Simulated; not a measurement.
# The energy per atom of Sr2Cu3O5 (Cmmm)

A reference phase for chemical potentials: Sr2Cu3O5 (Cmmm).

Calculated with an electronic-structure code; plane-wave PAW DFT, r2SCAN; relaxation of a reference phase for chemical potentials; PAW set soft_1.

### Step 1. Starting point

The structure is orthorhombic, space group Cmmm (No. 65). Conventional cell: a = 3.914 Å, b = 19.391 Å, c = 3.475 Å, α = 90.00°, β = 90.00°, γ = 90.00°. Nearest to Sr lie 8 O at 2.62 to 2.63 Å. Cu has 4 O at 1.89 to 1.96 Å nearest. Cu has 4 O at 1.96 to 1.98 Å nearest. Nearest to O lie 3 Cu at 1.89 to 1.96 Å and 2 Sr at 2.63 Å. O has 2 Cu at 1.89 to 1.98 Å and 4 Sr at 2.62 Å nearest. Nearest to O lie 2 Cu at 1.96 Å and 4 Sr at 2.62 Å. Farther neighbours and most contacts between anions are not listed.

### Step 2. Reference phase

Lattice and positions are set free, within the symmetry that the program keeps.

r2scan/input.yaml reads:

```yaml
crystal:
  lattice:
    - [1.956787, -9.6956441, 0.0]
    - [1.956787, 9.6956441, 0.0]
    - [0.0, 0.0, 3.4749698]
  atoms:
    - { symbol: Sr, position: [0.39878917, 0.60121083, 0.5] }
    - { symbol: Sr, position: [0.60121083, 0.39878917, 0.5] }
    - { symbol: Cu, position: [0.80065225, 0.19934775, 0.0], spin: 0.7 }
    - { symbol: Cu, position: [0.19934775, 0.80065225, 0.0], spin: 0.7 }
    - { symbol: Cu, position: [0.0, 0.0, 0.0], spin: 0.7 }
    - { symbol: O, position: [0.29686785, 0.70313215, 0.0] }
    - { symbol: O, position: [0.70313215, 0.29686785, 0.0] }
    - { symbol: O, position: [0.10203037, 0.89796963, 0.0] }
    - { symbol: O, position: [0.89796963, 0.10203037, 0.0] }
    - { symbol: O, position: [0.5, 0.5, 0.0] }
magnetization:
  spin_polarized: true
basis:
  ecutwfc: 500
  xc_grid: 2
hamiltonian:
  xc: r2scan
  pseudopotentials: { kind: paw, paw: { folder: soft_1 } }
kpoints:
  mp_grid: { grid: [10, 10, 11] }
scf:
  occupations: { method: fermi_dirac, width: 0.05 }
  max_iter: 150
output:
  forces: true
  stress: true
relax:
  f_tol: 0.01
  max_steps: 60
  cell: {}
checkpoint:
  write: "../r2scan.run"
  compress: false
  write_wavefunctions: false
  write_every: 100000
```

The run is started by

```console
dft run input.yaml --threads 4 --pin off --max-ram 6594MiB --backend cpu --events-out ev --progress --plain --runs-dir out
```

Numbers of over 12 decimals in the logs are rounded to 6 here.

The program printed:

```text
[... repeated set-up lines and file paths are left out, and long positions are rounded to six places ...]
basis.fft_grid_basis auto: the FFT boxes are laid along the combinations [[1, 1, 0], [0, 1, 0], [0, 0, 1]] of the cell's own vectors, 3.914, 9.891 and 3.475 Å long. The dense box has 30×75×27 points. [...]
Engine: dft, aarch64-unknown-linux-gnu
Pseudopotentials: kind: paw
Pseudopotential: Sr, paw, valence charge 10, recommended cutoff 500 eV (meta_gga), soft_1/Sr.paw
Pseudopotential: Cu, paw, valence charge 19, recommended cutoff 500 eV (meta_gga), soft_1/Cu.paw
Pseudopotential: O, paw, valence charge 6, recommended cutoff 500 eV (meta_gga), soft_1/O.paw
Functional definition: r2SCAN
  parameter k0 = 0.174
  parameter k1 = 0.065
  parameter a1 = 4.9479
  exchange = r2scan_x(k0 = k0, k1 = k1, a1 = a1)
  correlation = r2scan_c
Crystal: 10 atoms, lattice volume = 131.856 Å³
Basis set: ecut = 500 eV, 3361 PW (Γ), FFT grids on a1+a2, a2, a3, exchange–correlation on 60×150×54 points (8 copies of the dense FFT grid, shifted against one another)
Bands: 66, of which v1, the nominal top of the filled ones, is band 54 counted from 1 (53 counted from 0)
Symmetry: 8 space group operations
Space group: Cmmm (ITA 65), of the structure as read, at distance tolerance 5.1e-5 Å
Magnetic group: BNS 65.481 (UNI 579), of the structure as read, at distance tolerance 5.1e-5 Å
k-points: 186 of 1100
Non-local potential: Sr, projectors of the file, l = 0: 3, l = 1: 2, l = 2: 2
Non-local potential: Cu, projectors of the file, l = 0: 3, l = 1: 2, l = 2: 3, l = 3: 1
Non-local potential: O, projectors of the file, l = 0: 2, l = 1: 2, l = 2: 1
PAW form: soft (Blöchl's): semilocal exchange-correlation on the pseudo side does not see the compensation charge
PAW frozen core: Sr, regenerated for the run's functional (the file was generated under x = pbe(κ = 0.804, μ = 0.219515), c = pbe(β = 0.066725))
PAW frozen core: Cu, regenerated for the run's functional (the file was generated under x = pbe(κ = 0.804, μ = 0.219515), c = pbe(β = 0.066725))
PAW frozen core: O, regenerated for the run's functional (the file was generated under x = pbe(κ = 0.804, μ = 0.219515), c = pbe(β = 0.066725))
PAW one-centre angular grid: Sr, 302 points (default); XC on 160 Gauss nodes
PAW one-centre angular grid: Cu, 590 points (default); XC on 160 Gauss nodes
PAW one-centre angular grid: O, 302 points (default); XC on 160 Gauss nodes
Initial density: superposition of atomic densities (chi_scale 0.1, normalization cell, long waves kept (reshape's long-wave potential 0.54 eV rms))
Starting moments: Σ|m| = 2.1 μB on 3 of 10 sites
Initial wavefunctions: pseudopotential atomic-orbital guess
Functional: x = r2scan, c = r2scan; τ floored in thin density (d = 2e-4 eV/Å³)
SCF iter   1: F=—  HF=-29854.208963 eV  |F-HF|=—  |Δ(HF+E_count)|=         —  Δρ=8.31e-2 (↑8.31e-2 ↓6.61e-2)  dr2=4.07e1  dr2_τ=1.34e-1  dr2_m=1.58e0  M=0.637 μB ∫|m|=0.800 μB  β_m=0.30  ethr=3.10e-3  ⟨swp⟩=9.1  Hψ=121711  notcnv=0  defer=226
preconditioner: auto → Kerker (q_TF=auto, 2.635 Å⁻¹)  [metal: Δε(μ)=0.002 eV  Ē_g=12.180 eV  σ=0.050 eV  W_gap=0.01  n_scr=46 (ndim 8)  ℏωp=28.7 eV  f_vac=0.005  D(μ)=2.23/eV (n_scr^D=8)]
spin=Collinear: Kerker preconditioning applied to the charge; magnetization (m = ρ↑ − ρ↓) channel mixes plain (no charge-response kernel on spin).
SCF iter   2: F=—  HF=-29853.049455 eV  |F-HF|=—  |Δ(HF+E_count)|=    1.16e0  Δρ=4.61e-2 (↑4.27e-2 ↓4.61e-2)  dr2=8.80e0  dr2_τ=3.17e-2  dr2_m=8.61e-1  M=0.666 μB ∫|m|=0.782 μB  β_m=0.30  ethr=3.10e-3  ⟨swp⟩=2.0  Hψ=50416  notcnv=0  defer=1455  κ⁻¹=1.0e0(r=1)
SCF iter   3: F=—  HF=-29852.673714 eV  |F-HF|=—  |Δ(HF+E_count)|=   3.76e-1  Δρ=4.24e-2 (↑4.21e-2 ↓4.24e-2)  dr2=1.68e1  dr2_τ=1.65e-2  dr2_m=6.29e-1  M=0.459 μB ∫|m|=0.631 μB  β_m=0.30  ethr=3.10e-3  ⟨swp⟩=2.2  Hψ=40427  notcnv=0  defer=1455  κ⁻¹=3.4e-2(r=2)
SCF iter   4: F=—  HF=-29851.429784 eV  |F-HF|=—  |Δ(HF+E_count)|=    1.24e0  Δρ=2.27e-2 (↑2.27e-2 ↓1.48e-2)  dr2=3.21e0  dr2_τ=1.19e-2  dr2_m=2.11e-1  M=0.650 μB ∫|m|=0.733 μB  β_m=0.30  ethr=3.10e-3  ⟨swp⟩=3.5  Hψ=38555  notcnv=0  defer=1438  κ⁻¹=1.2e-2(r=3)
SCF iter   5: F=—  HF=-29850.864520 eV  |F-HF|=—  |Δ(HF+E_count)|=   5.65e-1  Δρ=1.87e-2 (↑1.50e-2 ↓1.87e-2)  dr2=1.37e0  dr2_τ=6.61e-3  dr2_m=1.32e-1  M=0.650 μB ∫|m|=0.721 μB  β_m=0.30  ethr=3.00e-3  ⟨swp⟩=3.0  Hψ=30466  notcnv=0  defer=1402  κ⁻¹=3.1e-3(r=4)
SCF iter   6: F=—  HF=-29850.605235 eV  |F-HF|=—  |Δ(HF+E_count)|=   2.59e-1  Δρ=2.40e-2 (↑1.21e-2 ↓2.40e-2)  dr2=8.92e-1  dr2_τ=9.22e-3  dr2_m=1.02e-1  M=0.622 μB ∫|m|=0.683 μB  β_m=0.30  ethr=1.28e-3  ⟨swp⟩=3.9  Hψ=43823  notcnv=0  defer=1425  κ⁻¹=1.0e-4(r=5)
SCF iter   7: F=—  HF=-29850.757959 eV  |F-HF|=—  |Δ(HF+E_count)|=   1.53e-1  Δρ=9.97e-3 (↑6.93e-3 ↓9.97e-3)  dr2=1.66e-1  dr2_τ=2.71e-3  dr2_m=5.99e-2  M=0.614 μB ∫|m|=0.672 μB  β_m=0.30  ethr=8.34e-4  ⟨swp⟩=2.4  Hψ=40299  notcnv=0  defer=1498  κ⁻¹=1.7e-5(r=6)
SCF iter   8: F=—  HF=-29850.667810 eV  |F-HF|=—  |Δ(HF+E_count)|=   9.01e-2  Δρ=1.50e-2 (↑1.50e-2 ↓1.37e-2)  dr2=7.81e-1  dr2_τ=1.31e-3  dr2_m=5.17e-2  M=0.543 μB ∫|m|=0.600 μB  β_m=0.30  ethr=1.55e-4  ⟨swp⟩=3.0  Hψ=47275  notcnv=0  defer=1500  κ⁻¹=1.3e-5(r=7)
SCF iter   9: F=—  HF=-29850.778001 eV  |F-HF|=—  |Δ(HF+E_count)|=   1.10e-1  Δρ=1.41e-2 (↑1.41e-2 ↓8.19e-3)  dr2=5.20e-1  dr2_τ=9.61e-4  dr2_m=1.90e-2  M=0.568 μB ∫|m|=0.624 μB  β_m=0.30  ethr=1.55e-4  ⟨swp⟩=3.0  Hψ=42892  notcnv=0  defer=1567  κ⁻¹=1.1e-5(r=8)
SCF iter  10: F=—  HF=-29850.762599 eV  |F-HF|=—  |Δ(HF+E_count)|=   1.54e-2  Δρ=9.09e-3 (↑9.09e-3 ↓3.91e-3)  dr2=1.77e-1  dr2_τ=2.44e-4  dr2_m=9.48e-3  M=0.587 μB ∫|m|=0.640 μB  β_m=1.00  ethr=1.55e-4  ⟨swp⟩=2.0  Hψ=25982  notcnv=0  defer=1567  κ⁻¹=2.1e-5(r=8)
SCF iter  11: F=—  HF=-29850.737937 eV  |F-HF|=—  |Δ(HF+E_count)|=   2.47e-2  Δρ=2.48e-3 (↑1.23e-3 ↓2.48e-3)  dr2=1.03e-2  dr2_τ=2.47e-4  dr2_m=6.79e-4  M=0.597 μB ∫|m|=0.652 μB  β_m=0.30  ethr=1.55e-4  ⟨swp⟩=2.0  Hψ=35419  notcnv=0  defer=1567  κ⁻¹=1.5e-5(r=8)
SCF iter  12: F=—  HF=-29850.742404 eV  |F-HF|=—  |Δ(HF+E_count)|=   4.47e-3  Δρ=3.64e-3 (↑2.19e-3 ↓3.64e-3)  dr2=3.20e-2  dr2_τ=3.29e-5  dr2_m=8.50e-4  M=0.598 μB ∫|m|=0.651 μB  β_m=0.30  ethr=9.64e-6  ⟨swp⟩=2.0  Hψ=38211  notcnv=0  defer=1529  κ⁻¹=5.8e-5(r=8)
SCF iter  13: F=—  HF=-29850.743247 eV  |F-HF|=—  |Δ(HF+E_count)|=   8.42e-4  Δρ=1.53e-3 (↑4.99e-4 ↓1.53e-3)  dr2=2.93e-3  dr2_τ=3.19e-5  dr2_m=6.95e-4  M=0.597 μB ∫|m|=0.650 μB  β_m=0.30  ethr=9.64e-6  ⟨swp⟩=2.0  Hψ=33737  notcnv=0  defer=1529  κ⁻¹=3.5e-5(r=8)
[...]
relax step   4: F+E_penalty+E_count = -29850.74765387 eV  Δ(F+E_penalty+E_count) = -3.172e-5 eV  max|allowed force component| = 3.649e-3 eV/Å  Δτ_max = 0.0008 Å  P = +0.025 GPa  Ω = 131.488 Å³  energy of the carried Pulay correction = +1.943e-4 eV  (12 SCF iters, dr2 threshold 5.58e-8 eV, accepted)
relax step   5: F+E_penalty+E_count = -29850.74765630 eV  Δ(F+E_penalty+E_count) = -2.429e-6 eV  max|allowed force component| = 2.052e-3 eV/Å  Δτ_max = 0.0004 Å  P = +0.003 GPa  Ω = 131.511 Å³  energy of the carried Pulay correction = +1.823e-4 eV  (11 SCF iters, dr2 threshold 1.38e-8 eV, accepted)
Initial wavefunctions: pseudopotential atomic-orbital guess (no wavefunctions were taken with the density)
iter 1 solved again at ethr=5.00e-6 eV; its pass at ethr=3.10e-3 eV (dr2=5.35e-3 eV) is discarded
SCF iter   1: F=—  HF=-29850.747463 eV  |F-HF|=—  |Δ(HF+E_count)|=         —  Δρ=6.96e-6 (↑6.96e-6 ↓6.80e-6)  dr2=1.28e-7  dr2_τ=1.37e-8  dr2_m=2.91e-10  M=0.598 μB ∫|m|=0.651 μB  β_m=1.20  ethr=5.00e-6  ⟨swp⟩=3.3  Hψ=172837  notcnv=0  defer=1
eigensolver tolerance schedule: the retry pair's looser diagonalisation over-reported the residual by 41664.18 of it (diagonalisation noise at an unbounded share of the residual, at the tolerance the schedule requests for it); [...]
SCF iter   2: F=—  HF=-29850.747463 eV  |F-HF|=—  |Δ(HF+E_count)|=   6.43e-7  Δρ=4.92e-6 (↑4.92e-6 ↓4.70e-6)  dr2=5.32e-8  dr2_τ=5.51e-9  dr2_m=8.16e-11  M=0.598 μB ∫|m|=0.651 μB  β_m=1.20  ethr=1.20e-10  ⟨swp⟩=4.3  Hψ=77899  notcnv=0  defer=1  κ⁻¹=1.0e0(r=1)
SCF iter   3: F=—  HF=-29850.747463 eV  |F-HF|=—  |Δ(HF+E_count)|=   4.82e-9  Δρ=4.01e-6 (↑4.01e-6 ↓3.82e-6)  dr2=3.18e-8  dr2_τ=1.30e-9  dr2_m=3.64e-11  M=0.598 μB ∫|m|=0.651 μB  β_m=1.20  ethr=4.97e-11  ⟨swp⟩=1.0  Hψ=24548  notcnv=0  defer=1  κ⁻¹=9.3e-3(r=2)
SCF iter   4: F=—  HF=-29850.747463 eV  |F-HF|=—  |Δ(HF+E_count)|=   4.45e-9  Δρ=2.79e-6 (↑2.79e-6 ↓2.63e-6)  dr2=1.56e-8  dr2_τ=5.10e-10  dr2_m=3.79e-11  M=0.598 μB ∫|m|=0.651 μB  β_m=1.20  ethr=2.97e-11  ⟨swp⟩=1.0  Hψ=24548  notcnv=0  defer=1  κ⁻¹=4.7e-3(r=3)
SCF iter   5: F=—  HF=-29850.747463 eV  |F-HF|=—  |Δ(HF+E_count)|=   1.91e-9  Δρ=1.42e-6 (↑1.42e-6 ↓1.39e-6)  dr2=9.65e-9  dr2_τ=7.86e-11  dr2_m=6.07e-11  M=0.598 μB ∫|m|=0.651 μB  β_m=1.20  ethr=1.46e-11  ⟨swp⟩=2.0  Hψ=38339  notcnv=0  defer=1  κ⁻¹=3.1e-3(r=4)
SCF iter   6: F=—  HF=-29850.747463 eV  |F-HF|=—  |Δ(HF+E_count)|=  2.04e-10  Δρ=7.98e-7 (↑7.98e-7 ↓6.91e-7)  dr2=2.70e-9  dr2_τ=2.20e-11  dr2_m=2.47e-11  M=0.598 μB ∫|m|=0.651 μB  β_m=1.20  ethr=9.02e-12  ⟨swp⟩=1.0  Hψ=24548  notcnv=0  defer=1  κ⁻¹=4.3e-4(r=5)
SCF iter   7: F=—  HF=-29850.747463 eV  |F-HF|=—  |Δ(HF+E_count)|=  6.84e-10  Δρ=3.18e-7 (↑2.56e-7 ↓3.18e-7)  dr2=3.72e-10  dr2_τ=3.80e-12  dr2_m=1.60e-11  M=0.598 μB ∫|m|=0.651 μB  β_m=1.20  ethr=2.52e-12  ⟨swp⟩=2.0  Hψ=34777  notcnv=0  defer=1  κ⁻¹=2.8e-5(r=6)
SCF iter   8: F=—  HF=-29850.747463 eV  |F-HF|=—  |Δ(HF+E_count)|=  3.64e-10  Δρ=2.31e-7 (↑1.81e-7 ↓2.31e-7)  dr2=2.11e-10  dr2_τ=3.31e-12  dr2_m=1.46e-11  M=0.598 μB ∫|m|=0.651 μB  β_m=1.20  ethr=1.00e-12  ⟨swp⟩=2.0  Hψ=31043  notcnv=0  defer=1  κ⁻¹=2.0e-5(r=7)
SCF iter   9: F=—  HF=-29850.747463 eV  |F-HF|=—  |Δ(HF+E_count)|=  2.44e-10  Δρ=3.25e-7 (↑1.71e-7 ↓3.25e-7)  dr2=3.76e-10  dr2_τ=1.21e-12  dr2_m=9.18e-12  M=0.598 μB ∫|m|=0.651 μB  β_m=1.20  ethr=1.00e-12  ⟨swp⟩=2.0  Hψ=33567  notcnv=0  defer=1  κ⁻¹=1.2e-5(r=8)
SCF iter  10: F=-29850.747463 eV  HF=-29850.747463 eV  |F-HF|=2.18e-11  |Δ(HF+E_count)|=  1.27e-10  Δρ=1.70e-7 (↑9.15e-8 ↓1.70e-7)  dr2=8.62e-11  dr2_τ=8.54e-13  dr2_m=5.91e-12  M=0.598 μB ∫|m|=0.651 μB  ethr=1.00e-12  ⟨swp⟩=3.2  Hψ=78653  notcnv=0
SCF 6 converged in 10 iterations: F = -29850.747463 eV  dr2 = 8.62e-11
relax step   6: F+E_penalty+E_count = -29850.74746330 eV  Δ(F+E_penalty+E_count) = +1.930e-4 eV  max|allowed force component| = 1.969e-3 eV/Å  Δτ_max = 0.0000 Å  P = +0.003 GPa  Ω = 131.511 Å³  stress off target by 2.37e-2 GPa  SCF on the basis re-selected at this cell (its energy is not comparable with the rows above)  (10 SCF iters)
basis re-selected at this cell: Δ(F+E_penalty+E_count) = +1.930e-4 eV, ΔP = +0.000 GPa vs the last step (what re-selecting the basis moved, of the pressure what is left beyond the Pulay correction that the steps carried, after the strain that the cell walked [...]
SCF converged after 10 iterations
Stability not checked: this state was not tested for a lower state beside it, because the mixer in use, unlike msr1, does not test its closes by its own steps (another_mixer; see scf.mixing.algorithm and scf.lower_state_search)
Magnetization: 0.5978 μB (53.7989 up, 53.2011 down)
Absolute magnetization: 0.6454 μB (∫|ρ↑−ρ↓|, with the PAW one-centre terms)
Spin contamination: 0.0087 ħ² per cell (⟨S²⟩ above its minimum at these occupations)
Per-site moments (μB) at R_I (Å): [(-0.000632648, 1.078921), (-0.000632648, 1.078921), (0.100610, 0.777401), [... 7 left out ...]
Free energy (F): -29850.747463 eV
Harris-Foulkes:  -29850.747463 eV  (|F-HF|=2.18e-11)
Internal energy: -29850.729592 eV  (E = F + TS)
E sigma→0 (E₀):  -29850.738528 eV
Entropy (-TS):   -0.017871 eV (-1.787 meV/atom)
Fermi energy:    9.932594 eV
--- Per-component energies (eV) ---
  E_band       = -1648.855831
  E_kinetic    = 2089.262834
  E_local      = -20655.615225  (includes V_loc(G=0)·N_el)
  E_nonlocal   = 3412.259900
  E_hartree    = 8602.891182
  E_xc         = -874.552048
  E_vxc        = -1127.194113  (∫ρ·V_xc dr)
  E_paw        = -11727.732927  (= ΣΔE_a)
  E_vpaw       = -2640.958434  (= ΣTr[D̂ρ^β])
  E_aug_tail   = 0.002665  (compensation charges beyond the density's cutoff)
  E_vtau       = 67.604122  (kinetic-family band-sum trace: ∫τ·v_τ [+ j·A + Jᵃ·Aᵃ] dr)
  E_ewald      = -10695.890876
  E_core_change = -1.355098  (= ΣΔE_core)
  E_smearing   = -0.017871  (= −TS)
  E_closure    = 0.000000  (closes the sum)
  Σ components = -29850.747463   (vs F -29850.747463, Δ=0.00e0)
--- Forces (eV/Å), atoms counted from 1 ---
  atom   1  Sr     0.00000000    -0.00056356     0.00000000
  atom   2  Sr    -0.00000000     0.00056356    -0.00000000
  atom   3  Cu     0.00000000    -0.00030551     0.00000000
  atom   4  Cu    -0.00000000     0.00030551    -0.00000000
  atom   5  Cu     0.00000000     0.00000000     0.00000000
  atom   6  O     -0.00000000    -0.00121423    -0.00000000
  atom   7  O      0.00000000     0.00121423     0.00000000
  atom   8  O      0.00000000     0.00196911    -0.00000000
  atom   9  O     -0.00000000    -0.00196911     0.00000000
  atom  10  O      0.00000000     0.00000000     0.00000000
  max |Σ_I F_I| component: 8.67e-19 eV/Å
--- Stress (GPa, compression-positive) ---
       -0.004333       0.000000      -0.000000
        0.000000       0.023682      -0.000000
       -0.000000      -0.000000      -0.009050
  P = ⅓ Tr σ = 0.0034 GPa (0.034 kbar)
--- Relaxed structure (5 steps of the walk, 5 accepted, 1 SCFs on fresh bases) ---
  F+E_penalty+E_count = -29850.74746330 eV   max|allowed force component| = 1.969e-3 eV/Å   (the final SCF, on the basis selected at the relaxed cell)
  cell:  # Å, volume = 131.5108 Å³
    - [1.955382, -9.679232, 0]
    - [1.955382, 9.679232, 0]
    - [0, 0, 3.474232]
  atoms:
    - { symbol: Sr, position: [0.398749, 0.601251, 0.500000] }
    - { symbol: Sr, position: [0.601251, 0.398749, 0.500000] }
    - { symbol: Cu, position: [0.800904, 0.199096, 0] }
    - { symbol: Cu, position: [0.199096, 0.800904, 0] }
    - { symbol: Cu, position: [0, 0, 0] }
    - { symbol: O, position: [0.296607, 0.703393, 0] }
    - { symbol: O, position: [0.703393, 0.296607, 0] }
    - { symbol: O, position: [0.101743, 0.898257, 0] }
    - { symbol: O, position: [0.898257, 0.101743, 0] }
    - { symbol: O, position: [0.5, 0.5, 0] }
```

The job ended after 16 min (4 threads of Arm Neoverse V1, shared host; peak memory 2.5 GiB; 64 min of CPU time).

The steps of the relaxation:

| step | energy less that of the first step (eV) | largest force component (eV/Å) | pressure (GPa) | volume (Å³) |
| --- | --- | --- | --- | --- |
| 1 | 0.0000 | 0.0678 | -0.41 | 131.86 |
| 2 | -0.0010 | 0.0429 | -0.12 | 131.50 |
| 3 | -0.0014 | 0.0103 | 0.07 | 131.46 |
| 4 | -0.0015 | 0.0036 | 0.02 | 131.49 |
| 5 | -0.0015 | 0.0021 | 0.00 | 131.51 |
| 6* | -0.0013 | 0.0020 | 0.00 | 131.51 |

Relaxation steps marked * repeat the geometry before them on a plane-wave basis chosen anew for their cell, so energy and pressure can jump there.

Forces are held to the 8 operations that the run works with; a distortion that breaks them can't arise in this run.

| conventional cell, symmetrised | before | after | change |
| --- | --- | --- | --- |
| a (Å) | 3.914 | 3.911 | -0.1 % |
| b (Å) | 19.391 | 19.358 | -0.2 % |
| c (Å) | 3.475 | 3.474 | -0.0 % |
| volume (Å³/atom) | 13.19 | 13.15 | -0.3 % |

The relaxed structure:

```xyz
10
Lattice="1.9554 -9.6792 0.0000 1.9554 9.6792 0.0000 0.0000 0.0000 3.4742" Properties=species:S:1:pos:R:3 pbc="T T T"
Sr    1.9554    1.9601    1.7371
Sr    1.9554   -1.9601    1.7371
Cu    1.9554   -5.8250    0.0000
Cu    1.9554    5.8250    0.0000
Cu    0.0000    0.0000    0.0000
O     1.9554    3.9374    0.0000
O     1.9554   -3.9374    0.0000
O     1.9554    7.7096    0.0000
O     1.9554   -7.7096    0.0000
O     1.9554    0.0000    0.0000
```

Numbers from this step:

- total moment: 0.5978 μB
- integral of the absolute spin density: 0.6454 μB
- spin contamination: 0.008679
- energy per atom on the program's zero: -2985.0739 eV

Site moment by atom:

| atom | site moment (μB) |
| --- | --- |
| Sr1 | -0.001 |
| Sr2 | -0.001 |
| Cu3 | 0.101 |
| Cu4 | 0.101 |
| Cu5 | 0.222 |
| O6 | 0.042 |
| O7 | 0.042 |
| O8 | 0.020 |
| O9 | 0.020 |
| O10 | 0.042 |

### Step 3. Outcome

* formation energy from Sr (fcc), Cu (fcc) and O (O2 molecule): -1.677 eV/atom
* volume per atom, start and end: 13.19 and 13.15 Å³
* cell vectors at the end, lengths: 9.875, 9.875, 3.474 Å
* total moment per atom: 0.06 μB

In words: The cell shrank by 0.3 % in volume. First to last step the energy falls by 0.001 eV, across changes of basis; the largest move, 0.006 Å, is that of O8 and 1 other atom alike. The energy per atom is on the program's own zero and has a meaning only in differences between runs alike. One magnetic start was tried, so a lower magnetic order may exist. More than half of the starting moments were lost; a state of higher spin may be the true one.

[Logs are printed without paths, hosts, clocks, repeated set-up lines and the standing remarks that a program may print on its own settings, such as how far it seeks lower states.]

[Elemental Th, Pa, Ac and Ra were run at their measured lattice, without relaxation.]

[Hosts, paths, dates, database ids (printed as entryN), source tags and the programs' standing remarks are cut or masked in the printed files.]
